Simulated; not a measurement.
**LuAs (Fm-3m): phonons up a ladder of methods**

Which level is worth its cost for the vibrations of LuAs (Fm-3m)?

Calculated with an electronic-structure code; DFT PBEsol, scalar-relativistic, plane waves, PAW, in the first sound run; inputs show where later runs differ.

**1. Starting point**

The structure is cubic, space group Fm-3m (No. 225). Conventional cell: a = 5.676 Å, b = 5.676 Å, c = 5.676 Å, α = 90.00°, β = 90.00°, γ = 90.00°. Nearest to Lu lie 6 As at 2.84 Å. Nearest to As lie 6 Lu at 2.84 Å. Farther neighbours are not listed.

**2. Relaxation**

Harmonic phonons are second derivatives at a point where the forces vanish, and they are wanted at zero stress, so atoms and cell are relaxed first.

input.yaml

```yaml
crystal:
  lattice:
    - [0.0, 2.838190747, 2.838190747]
    - [2.838190747, 0.0, 2.838190747]
    - [2.838190747, 2.838190747, 0.0]
  atoms:
    - { symbol: Lu, position: [0.5, 0.5, 0.5] }
    - { symbol: As, position: [0.0, 0.0, 0.0] }
kpoints:
  mp_grid: { grid: [12, 12, 12] }
hamiltonian:
  xc: pbesol
scf:
  occupations: { method: gaussian, width: 0.1 }
output:
  forces: true
  stress: true
  eigenvalues: true
  write_density: true
  write_potential: true
  elf: true
  volumetric_format: npy
relax:
  adjacent_minimum: "off"
  f_tol: 0.005
  max_steps: 80
  cell: { stress_tol: 0.05 }
```

On the command line:

```
$ dft run input.yaml --threads 4 --pin off --max-ram 16384MiB --backend cpu --events-out ev --progress --plain --runs-dir out
```

Numbers of over 12 decimals in the logs are rounded to 6 here.

What it wrote:

```text
Engine: dft, aarch64-unknown-linux-gnu
Pseudopotentials: kind: paw
Pseudopotential: Lu, paw, valence charge 25, recommended cutoff 420 eV (normal), Lu.paw
Pseudopotential: As, paw, valence charge 15, recommended cutoff 420 eV (normal), As.paw
Functional definition: PBEsol
  exchange = pbesol_x
  correlation = pbesol_c
Crystal: 2 atoms, lattice volume = 45.725 Å³
Basis set: ecut = 420 eV, 893 PW (Γ), exchange–correlation on 54×54×54 points (8 copies of the dense FFT grid, shifted against one another)
Bands: 24, of which v1, the nominal top of the filled ones, is band 20 counted from 1 (19 counted from 0)
Symmetry: 48 space group operations
Space group: Fm-3m (ITA 225), of the structure as read, at distance tolerance 3.6e-5 Å
k-points: 72 of 1728
Non-local potential: Lu, projectors of the file, l = 0: 3, l = 1: 2, l = 2: 2, l = 3: 3
Non-local potential: As, projectors of the file, l = 0: 2, l = 1: 2, l = 2: 3, l = 3: 1
PAW form: soft (Blöchl's): semilocal exchange-correlation on the pseudo side does not see the compensation charge
PAW frozen core: Lu, regenerated for the run's functional, and the local potential with it (the file was generated under x = pbe(κ = 0.804, μ = 0.219515), c = pbe(β = 0.066725))
PAW frozen core: As, regenerated for the run's functional, and the local potential with it (the file was generated under x = pbe(κ = 0.804, μ = 0.219515), c = pbe(β = 0.066725))
PAW one-centre angular grid: Lu, 590 points (default); XC on 64 Gauss nodes
PAW one-centre angular grid: As, 590 points (default); XC on 64 Gauss nodes
Initial density: superposition of atomic densities (neutral atoms: chi_scale 0, normalization atom), corrected by the library's trained network
Initial wavefunctions: pseudopotential atomic-orbital guess
Functional: x = pbesol(κ = 0.804, μ = 0.123457), c = pbesol(β = 0.046)
SCF iter   1: F=—  HF=-19427.432351 eV  |F-HF|=—  |Δ(HF+E_count)|=         —  Δρ=1.77e-3  dr2=1.69e-3  ethr=1.77e-3  ⟨swp⟩=5.3  Hψ=8280  notcnv=0
preconditioner: auto → none  [insulator: Δε(μ)=0.160 eV  Ē_g=12.898 eV  σ=0.100 eV  W_gap=0.60  n_scr=14 (ndim 8)  ℏωp=29.1 eV  f_vac=0.000  D(μ)=0.19/eV (n_scr^D=0)  ε∞_Penn≈6.1]
SCF iter   2: F=—  HF=-19427.429571 eV  |F-HF|=—  |Δ(HF+E_count)|=   2.78e-3  Δρ=7.80e-4  dr2=1.12e-4  ethr=4.24e-6  ⟨swp⟩=3.3  Hψ=5208  notcnv=0
SCF iter   3: F=—  HF=-19427.429570 eV  |F-HF|=—  |Δ(HF+E_count)|=   1.38e-6  Δρ=4.01e-4  dr2=3.68e-5  ethr=2.80e-7  ⟨swp⟩=2.8  Hψ=4021  notcnv=0
SCF iter   4: F=—  HF=-19427.429582 eV  |F-HF|=—  |Δ(HF+E_count)|=   1.21e-5  Δρ=2.41e-4  dr2=2.28e-5  ethr=9.19e-8  ⟨swp⟩=2.6  Hψ=3538  notcnv=0
SCF iter   5: F=—  HF=-19427.429579 eV  |F-HF|=—  |Δ(HF+E_count)|=   3.45e-6  Δρ=5.98e-5  dr2=8.58e-7  ethr=5.69e-8  ⟨swp⟩=2.7  Hψ=2997  notcnv=0
SCF iter   6: F=-19427.429579 eV  HF=-19427.429579 eV  |F-HF|=1.61e-9  |Δ(HF+E_count)|=   2.93e-7  Δρ=1.19e-5  dr2=2.84e-8  ethr=2.50e-10  ⟨swp⟩=11.4  Hψ=18157  notcnv=0
SCF 1 converged in 6 iterations: F = -19427.429579 eV  dr2 = 2.84e-8
  greatest PAW one-centre occupation: 0.999 electrons in one spin orbital (limit 2), on the As atom at site 1 (counted from 0), in its partial waves of l = 2
relax step   1: F+E_penalty+E_count = -19427.42957886 eV  Δ(F+E_penalty+E_count) = +0.000e0 eV  max|allowed force component| = 8.549e-29 eV/Å  Δτ_max = 0.0000 Å  P = -2.852 GPa  Ω = 45.725 Å³  (6 SCF iters, dr2 threshold 1.00e-7 eV, accepted)
Crystal: 2 atoms, lattice volume = 42.385 Å³
Basis set: ecut = 420 eV, 869 PW (Γ), exchange–correlation on 54×54×54 points (8 copies of the dense FFT grid, shifted against one another)
Initial density: handed on by an earlier stage of this run
Initial wavefunctions: those handed on with the density
iter 1 solved again at ethr=3.45e-5 eV; its pass at ethr=3.10e-3 eV (dr2=1.38e-2 eV) is discarded
SCF iter   1: F=—  HF=-19427.430605 eV  |F-HF|=—  |Δ(HF+E_count)|=         —  Δρ=4.45e-3  dr2=1.40e-2  ethr=3.45e-5  ⟨swp⟩=2.0  Hψ=12934  notcnv=0
preconditioner: auto → none  [insulator: Δε(μ)=0.152 eV  Ē_g=19.639 eV  σ=0.100 eV  W_gap=0.62  n_scr=14 (ndim 8)  ℏωp=35.2 eV  f_vac=0.000  D(μ)=0.21/eV (n_scr^D=0)  ε∞_Penn≈4.2]
SCF iter   2: F=—  HF=-19427.425305 eV  |F-HF|=—  |Δ(HF+E_count)|=   5.30e-3  Δρ=1.76e-3  dr2=1.01e-3  ethr=3.45e-5  ⟨swp⟩=2.1  Hψ=2796  notcnv=0
SCF iter   3: F=—  HF=-19427.425031 eV  |F-HF|=—  |Δ(HF+E_count)|=   2.74e-4  Δρ=6.59e-4  dr2=1.50e-4  ethr=2.51e-6  ⟨swp⟩=2.2  Hψ=3318  notcnv=0
SCF iter   4: F=—  HF=-19427.425001 eV  |F-HF|=—  |Δ(HF+E_count)|=   3.07e-5  Δρ=5.03e-4  dr2=5.72e-5  ethr=3.75e-7  ⟨swp⟩=3.3  Hψ=4270  notcnv=0
SCF iter   5: F=—  HF=-19427.424972 eV  |F-HF|=—  |Δ(HF+E_count)|=   2.82e-5  Δρ=6.09e-5  dr2=1.07e-6  ethr=1.43e-7  ⟨swp⟩=3.1  Hψ=3592  notcnv=0
SCF iter   6: F=-19427.424972 eV  HF=-19427.424972 eV  |F-HF|=5.90e-8  |Δ(HF+E_count)|=   2.19e-7  Δρ=1.84e-5  dr2=5.62e-8  ethr=5.00e-10  ⟨swp⟩=14.9  Hψ=21058  notcnv=0
SCF 2 converged in 6 iterations: F = -19427.424972 eV  dr2 = 5.62e-8
relax step   2: F+E_penalty+E_count = -19427.42497232 eV  Δ(F+E_penalty+E_count) = +4.607e-3 eV  max|allowed force component| = 2.774e-29 eV/Å  Δτ_max = 0.0000 Å  P = +3.785 GPa  Ω = 42.385 Å³  energy of the carried Pulay correction = +8.609e-4 eV  (6 SCF iters, dr2 threshold 2.00e-7 eV, rejected (line search))
Crystal: 2 atoms, lattice volume = 44.227 Å³
iter 1 solved again at ethr=1.21e-5 eV; its pass at ethr=3.10e-3 eV (dr2=4.83e-3 eV) is discarded
SCF iter   1: F=—  HF=-19427.446427 eV  |F-HF|=—  |Δ(HF+E_count)|=         —  Δρ=2.57e-3  dr2=4.89e-3  ethr=1.21e-5  ⟨swp⟩=2.0  Hψ=11498  notcnv=0
preconditioner: auto → none  [insulator: Δε(μ)=0.161 eV  Ē_g=12.953 eV  σ=0.100 eV  W_gap=0.61  n_scr=14 (ndim 8)  ℏωp=29.5 eV  f_vac=0.000  D(μ)=0.18/eV (n_scr^D=0)  ε∞_Penn≈6.2]
SCF iter   2: F=—  HF=-19427.444574 eV  |F-HF|=—  |Δ(HF+E_count)|=   1.85e-3  Δρ=9.87e-4  dr2=3.49e-4  ethr=1.21e-5  ⟨swp⟩=2.0  Hψ=2556  notcnv=0
SCF iter   3: F=—  HF=-19427.444484 eV  |F-HF|=—  |Δ(HF+E_count)|=   8.96e-5  Δρ=3.81e-4  dr2=4.81e-5  ethr=8.74e-7  ⟨swp⟩=2.0  Hψ=3127  notcnv=0
SCF iter   4: F=—  HF=-19427.444477 eV  |F-HF|=—  |Δ(HF+E_count)|=   6.87e-6  Δρ=2.51e-4  dr2=1.60e-5  ethr=1.20e-7  ⟨swp⟩=3.4  Hψ=3954  notcnv=0
SCF iter   5: F=—  HF=-19427.444466 eV  |F-HF|=—  |Δ(HF+E_count)|=   1.11e-5  Δρ=3.85e-5  dr2=4.88e-7  ethr=4.00e-8  ⟨swp⟩=3.0  Hψ=3662  notcnv=0
SCF iter   6: F=—  HF=-19427.444466 eV  |F-HF|=—  |Δ(HF+E_count)|=   3.38e-7  Δρ=1.20e-5  dr2=2.59e-8  ethr=1.22e-9  ⟨swp⟩=3.0  Hψ=3776  notcnv=0
SCF iter   7: F=—  HF=-19427.444466 eV  |F-HF|=—  |Δ(HF+E_count)|=   2.47e-8  Δρ=2.16e-6  dr2=1.03e-9  ethr=6.47e-11  ⟨swp⟩=2.2  Hψ=3143  notcnv=0
SCF iter   8: F=—  HF=-19427.444466 eV  |F-HF|=—  |Δ(HF+E_count)|=  3.93e-10  Δρ=5.02e-7  dr2=7.03e-11  ethr=2.57e-12  ⟨swp⟩=2.3  Hψ=3147  notcnv=0
SCF iter   9: F=-19427.444466 eV  HF=-19427.444466 eV  |F-HF|=7.28e-12  |Δ(HF+E_count)|=  1.46e-11  Δρ=2.52e-8  dr2=3.29e-13  ethr=1.00e-12  ⟨swp⟩=8.5  Hψ=12033  notcnv=0
SCF 3 converged in 9 iterations: F = -19427.444466 eV  dr2 = 3.29e-13
relax step   3: F+E_penalty+E_count = -19427.44446574 eV  Δ(F+E_penalty+E_count) = -1.489e-2 eV  max|allowed force component| = 4.280e-29 eV/Å  Δτ_max = 0.0000 Å  P = -0.177 GPa  Ω = 44.227 Å³  energy of the carried Pulay correction = +3.781e-4 eV  (9 SCF iters, accepted)
[...]
relax step   4: F+E_penalty+E_count = -19427.44454021 eV  Δ(F+E_penalty+E_count) = -7.447e-5 eV  max|allowed force component| = 3.681e-29 eV/Å  Δτ_max = 0.0000 Å  P = +0.009 GPa  Ω = 44.132 Å³  energy of the carried Pulay correction = +4.027e-4 eV  (4 SCF iters, dr2 threshold 7.82e-8 eV, accepted)
Initial wavefunctions: pseudopotential atomic-orbital guess (no wavefunctions were taken with the density)
iter 1 solved again at ethr=3.24e-9 eV; its pass at ethr=3.10e-3 eV (dr2=1.29e-6 eV) is discarded
SCF iter   1: F=—  HF=-19427.444164 eV  |F-HF|=—  |Δ(HF+E_count)|=         —  Δρ=3.85e-5  dr2=1.94e-7  ethr=3.24e-9  ⟨swp⟩=6.3  Hψ=17666  notcnv=0
preconditioner: auto → none  [insulator: Δε(μ)=0.159 eV  Ē_g=12.965 eV  σ=0.100 eV  W_gap=0.61  n_scr=14 (ndim 8)  ℏωp=29.6 eV  f_vac=0.000  D(μ)=0.18/eV (n_scr^D=0)  ε∞_Penn≈6.2]
SCF iter   2: F=—  HF=-19427.444166 eV  |F-HF|=—  |Δ(HF+E_count)|=   1.93e-6  Δρ=2.40e-5  dr2=1.01e-7  ethr=4.85e-10  ⟨swp⟩=3.3  Hψ=4206  notcnv=0
SCF iter   3: F=—  HF=-19427.444166 eV  |F-HF|=—  |Δ(HF+E_count)|=   4.49e-9  Δρ=9.16e-6  dr2=1.52e-8  ethr=2.52e-10  ⟨swp⟩=2.9  Hψ=3520  notcnv=0
SCF iter   4: F=—  HF=-19427.444166 eV  |F-HF|=—  |Δ(HF+E_count)|=   9.74e-9  Δρ=3.82e-6  dr2=2.58e-9  ethr=3.80e-11  ⟨swp⟩=3.0  Hψ=3933  notcnv=0
SCF iter   5: F=—  HF=-19427.444166 eV  |F-HF|=—  |Δ(HF+E_count)|=  4.04e-10  Δρ=1.23e-6  dr2=1.97e-10  ethr=6.46e-12  ⟨swp⟩=2.4  Hψ=3213  notcnv=0
SCF iter   6: F=-19427.444166 eV  HF=-19427.444166 eV  |F-HF|=3.64e-12  |Δ(HF+E_count)|=  1.60e-10  Δρ=1.65e-7  dr2=3.44e-12  ethr=1.00e-12  ⟨swp⟩=7.3  Hψ=13389  notcnv=0
SCF 5 converged in 6 iterations: F = -19427.444166 eV  dr2 = 3.44e-12
relax step   5: F+E_penalty+E_count = -19427.44416610 eV  Δ(F+E_penalty+E_count) = +3.741e-4 eV  max|allowed force component| = 3.382e-29 eV/Å  Δτ_max = 0.0000 Å  P = +0.004 GPa  Ω = 44.132 Å³  stress off target by 4.32e-3 GPa  SCF on the basis re-selected at this cell (its energy is not comparable with the rows above)  (6 SCF iters)
basis re-selected at this cell: Δ(F+E_penalty+E_count) = +3.741e-4 eV, ΔP = -0.005 GPa vs the last step (what re-selecting the basis moved, of the pressure what is left beyond the Pulay correction that the steps carried, after the strain that the cell walked since its last selection, with what the two solves' SCF thresholds leave and, on support functions, any second-order correction that the steps lacked; it is no m [...]
SCF converged after 6 iterations
Free energy (F): -19427.444166 eV
Harris-Foulkes:  -19427.444166 eV  (|F-HF|=3.64e-12)
Internal energy: -19427.443279 eV  (E = F + TS)
E sigma→0 (E₀):  -19427.443723 eV
Entropy (-TS):   -0.000887 eV (-0.444 meV/atom)
Fermi energy:    13.912788 eV
--- Per-component energies (eV) ---
  E_band       = -161.345166
  E_kinetic    = 525.665896
  E_local      = -8102.443798  (includes V_loc(G=0)·N_el)
  E_nonlocal   = -87.243363
  E_hartree    = 3630.795774
  E_xc         = -297.405816
  E_vxc        = -339.730808  (∫ρ·V_xc dr)
  E_paw        = -9048.156582  (= ΣΔE_a)
  E_vpaw       = 580.815246  (= ΣTr[D̂ρ^β])
  E_aug_tail   = 0.000039  (compensation charges beyond the density's cutoff)
  E_ewald      = -6050.814025
  E_core_change = 2.158596  (= ΣΔE_core)
  E_smearing   = -0.000887  (= −TS)
  E_closure    = 0.000000  (closes the sum)
  Σ components = -19427.444166   (vs F -19427.444166, Δ=0.00e0)
--- Forces (eV/Å), atoms counted from 1 ---
  atom   1  Lu     0.00000000    -0.00000000    -0.00000000
  atom   2  As    -0.00000000     0.00000000     0.00000000
  max |Σ_I F_I| component: 6.70e-29 eV/Å
--- Stress (GPa, compression-positive) ---
        0.004322      -0.000000       0.000000
       -0.000000       0.004322      -0.000000
       -0.000000      -0.000000       0.004322
  P = ⅓ Tr σ = 0.0043 GPa (0.043 kbar)
--- Band table (eV; the first three rows and the last of 72) ---
  k-point 0: bands = [... 16 lower, 9.2695, 14.6448, 14.6448, 14.6448, 15.4049, 15.4049, 15.4049, 16.3720]
  k-point 1: bands = [... 16 lower, 9.2697, 13.7125, 14.1147, 14.1147, 15.6055, 15.6055, 15.7286, 16.9573]
  k-point 2: bands = [... 16 lower, 9.2700, 12.3529, 13.3385, 13.3385, 15.9048, 15.9686, 15.9686, 18.1211]
  k-point 71: bands = [... 16 lower, 9.2692, 11.0879, 11.0879, 11.1629, 17.0142, 17.0142, 17.3942, 19.1651]
--- Relaxed structure (4 steps of the walk, 3 accepted, 1 SCFs on fresh bases) ---
  F+E_penalty+E_count = -19427.44416610 eV   max|allowed force component| = 3.382e-29 eV/Å   (the final SCF, on the basis selected at the relaxed cell)
  cell:  # Å, volume = 44.1319 Å³
    - [0, 2.804836, 2.804836]
    - [2.804836, 0, 2.804836]
    - [2.804836, 2.804836, 0]
  atoms:
    - { symbol: Lu, position: [0.5, 0.5, 0.5] }
    - { symbol: As, position: [0, 0, 0] }
```

The job ended after 8.8 s (4 threads of Arm Neoverse V1, shared host; peak memory 0.42 GiB; 32 s of CPU time).

Relaxation path:

```tsv
step	energy less that of the first step (eV)	largest force component (eV/Å)	pressure (GPa)	volume (Å³)
1	0.0000	0.0000	-2.85	45.73
2	0.0046	0.0000	3.78	42.39
3	-0.0149	0.0000	-0.18	44.23
4	-0.0150	0.0000	0.01	44.13
5*	-0.0146	0.0000	0.00	44.13
```

Relaxation steps marked * repeat the geometry before them on a plane-wave basis chosen anew for their cell, so energy and pressure can jump there. Relaxation step 2 was tried and not accepted.

The run keeps the 48 symmetry operations that it works with, so distortions that break them were not tested.

```tsv
conventional cell, symmetrised	before	after	change
a (Å)	5.676	5.610	-1.2 %
b (Å)	5.676	5.610	-1.2 %
c (Å)	5.676	5.610	-1.2 %
volume (Å³/atom)	22.86	22.07	-3.5 %
```

Final coordinates:

```
Lu As
1.0
     0.00000    2.80484    2.80484
     2.80484    0.00000    2.80484
     2.80484    2.80484    0.00000
Lu As
1 1
Direct
  0.50000 0.50000 0.50000
  0.00000 0.00000 0.00000
```

This step gave:

| Property | Result |
| --- | --- |
| pressure | 0.004322 GPa |
| volume per atom | 22.07 Å³ |
| gap on the k-mesh | 0 eV |

Valence density in the ac plane of the conventional cell at fractional y = 0.000, with atoms of Lu and As within 0.2 Å of it. It is the smooth field of the valence electrons, not physical close to the nuclei.

Ten steps, logarithmic in the rise over the least value, from '0' (0 e/Å³) to '9' (38 e/Å³), each cell a mean:
```
8621025897310147
4310013564100124
1100001221000011
0000000000000000
1000000110000001
4210001222100013
7620013664200147
9741014896210269
9731014786210258
6410012443100135
2100001111000012
0000000000000000
1000000110000001
2210001342100012
6420014776200136
9621026997410148
```
Columns run along a (5.6 Å), rows up along c (5.6 Å), edges of the conventional cell, whose origin can differ from the input's. Atoms in or near the plane, at fractional coordinates: Lu at (0.50, 0.00), Lu at (0.00, 0.50), As at (0.00, 0.00), As at (0.50, 0.50).

Electrostatic potential energy in the ac plane of the conventional cell at fractional y = 0.000, with atoms of Lu and As within 0.2 Å of it. With pseudopotentials it is smooth inside the atoms' cores, unlike the true potential.

Ten even steps from '0' (-69 eV) to '9' (26 eV), each cell a mean:
```
9878863001578779
7778875324688877
7788887667888887
8888888888888888
7888888888888887
5678887777888865
1368877887788741
0157877998788620
0157877998788630
2468887777788753
6788888777888876
8888888888888888
8888888778888888
7788886556788877
8778874113688778
9878862001578779
```
Columns run along a (5.6 Å; values clipped at the 3rd and 97th percentile), rows up along c (5.6 Å), edges of the conventional cell, whose origin can differ from the input's. Atoms in or near the plane, at fractional coordinates: Lu at (0.50, 0.00), Lu at (0.00, 0.50), As at (0.00, 0.00), As at (0.50, 0.50).

ELF in the ac plane of the conventional cell at fractional y = 0.000, with atoms of Lu and As within 0.2 Å of it. It is the smooth field of the valence electrons, not physical close to the nuclei.

Values, 16 rows by 16 columns, each cell a mean:
```
0.21 0.41 0.65 0.62 0.28 0.35 0.75 0.85 0.85 0.84 0.56 0.22 0.47 0.68 0.54 0.27
0.51 0.61 0.69 0.60 0.25 0.19 0.51 0.75 0.79 0.66 0.31 0.15 0.45 0.68 0.65 0.54
0.68 0.68 0.66 0.50 0.21 0.10 0.19 0.35 0.40 0.26 0.11 0.13 0.37 0.61 0.68 0.68
0.48 0.47 0.41 0.30 0.21 0.21 0.25 0.28 0.29 0.26 0.23 0.21 0.26 0.37 0.45 0.47
0.24 0.19 0.13 0.15 0.30 0.50 0.60 0.62 0.63 0.62 0.57 0.41 0.21 0.13 0.15 0.22
0.61 0.45 0.19 0.13 0.41 0.66 0.69 0.65 0.64 0.67 0.68 0.57 0.23 0.11 0.31 0.56
0.85 0.77 0.45 0.19 0.47 0.68 0.61 0.41 0.35 0.51 0.67 0.62 0.26 0.26 0.66 0.84
0.83 0.85 0.61 0.24 0.48 0.68 0.51 0.21 0.21 0.35 0.64 0.63 0.29 0.40 0.79 0.85
0.85 0.84 0.56 0.22 0.47 0.68 0.54 0.27 0.21 0.41 0.65 0.62 0.28 0.35 0.75 0.85
0.79 0.66 0.31 0.15 0.45 0.68 0.65 0.54 0.51 0.61 0.69 0.60 0.25 0.19 0.51 0.75
0.40 0.26 0.11 0.13 0.37 0.61 0.68 0.68 0.68 0.68 0.66 0.50 0.21 0.10 0.19 0.35
0.29 0.26 0.23 0.21 0.26 0.37 0.45 0.47 0.48 0.47 0.41 0.30 0.21 0.21 0.25 0.28
0.63 0.62 0.57 0.41 0.21 0.13 0.15 0.22 0.24 0.19 0.13 0.15 0.30 0.50 0.60 0.62
0.64 0.67 0.68 0.57 0.23 0.11 0.31 0.56 0.61 0.45 0.19 0.13 0.41 0.66 0.69 0.65
0.35 0.51 0.67 0.62 0.26 0.26 0.66 0.84 0.85 0.77 0.45 0.19 0.47 0.68 0.61 0.41
0.21 0.35 0.64 0.63 0.29 0.40 0.79 0.85 0.83 0.85 0.61 0.24 0.48 0.68 0.51 0.21
```
Columns run along a (5.6 Å), rows up along c (5.6 Å), edges of the conventional cell, whose origin can differ from the input's. Atoms in or near the plane, at fractional coordinates: Lu at (0.50, 0.00), Lu at (0.00, 0.50), As at (0.00, 0.00), As at (0.50, 0.50).

In this step the volume went from 22.86 to 22.07 Å³/atom.

**3. Tight relaxation**

Phonons need a cell at rest on their own settings, so the relaxation is repeated with tight tolerances on forces and stress on the k mesh and occupations of the first response run.

input.yaml

```yaml
crystal:
  lattice:
    - [0.0, 2.8048356507, 2.8048356507]
    - [2.8048356507, 0.0, 2.8048356507]
    - [2.8048356507, 2.8048356507, 0.0]
  atoms:
    - { symbol: Lu, position: [0.5, 0.5, 0.5] }
    - { symbol: As, position: [0.0, 0.0, 0.0] }
kpoints:
  mp_grid: { grid: [12, 12, 12] }
hamiltonian:
  xc: pbesol
scf:
  occupations: { method: methfessel_paxton, width: 0.2 }
output:
  forces: true
  stress: true
  eigenvalues: true
relax:
  adjacent_minimum: "off"
  f_tol: 0.001
  max_steps: 60
  cell: { stress_tol: 0.01 }
```

What it wrote:

```text
[...]
Crystal: 2 atoms, lattice volume = 44.132 Å³
Basis set: ecut = 420 eV, 869 PW (Γ), exchange–correlation on 54×54×54 points (8 copies of the dense FFT grid, shifted against one another)
Bands: 24, of which v1, the nominal top of the filled ones, is band 20 counted from 1 (19 counted from 0)
Symmetry: 48 space group operations
[...]
k-points: 72 of 1728
[...]
k-point 71: bands = [... 16 lower, 9.2691, 11.0881, 11.0881, 11.1630, 17.0142, 17.0142, 17.3942, 19.1650]
--- Relaxed structure (1 steps of the walk, 1 accepted, 1 SCFs on fresh bases) ---
[...]
cell:  # Å, volume = 44.1319 Å³
    - [0.0, 2.8048356507, 2.8048356507]
    - [2.8048356507, 0.0, 2.8048356507]
    - [2.8048356507, 2.8048356507, 0.0]
  atoms:
    - { symbol: Lu, position: [0.5, 0.5, 0.5] }
    - { symbol: As, position: [0.0, 0.0, 0.0] }
[key lines of the parts left out:]
SCF converged after 6 iterations
Free energy (F): -19427.443517 eV
Fermi energy:    13.908600 eV
P = ⅓ Tr σ = 0.0075 GPa (0.075 kbar)
```

Elapsed: 3.6 s, on 4 threads; peak memory 0.41 GiB; 13 s of CPU time.

Little changed from the start: no atom moved by 0.005 Å and no cell edge by 0.1 %.

Numbers from this step:

| Property | Result |
| --- | --- |
| pressure | 0.007527 GPa |

The forces vanish by symmetry and the pressure is 0.008 GPa, within the tolerances set. The cell now holds 22.07 Å³/atom.

(Continued in part 2 of 2.)

[Logs are printed without paths, hosts, clocks, repeated set-up lines and the standing remarks that a program may print on its own settings, such as how far it seeks lower states.]

[Hosts, paths, dates, database ids (printed as entryN), source tags and the programs' standing remarks are cut or masked in the printed files.]
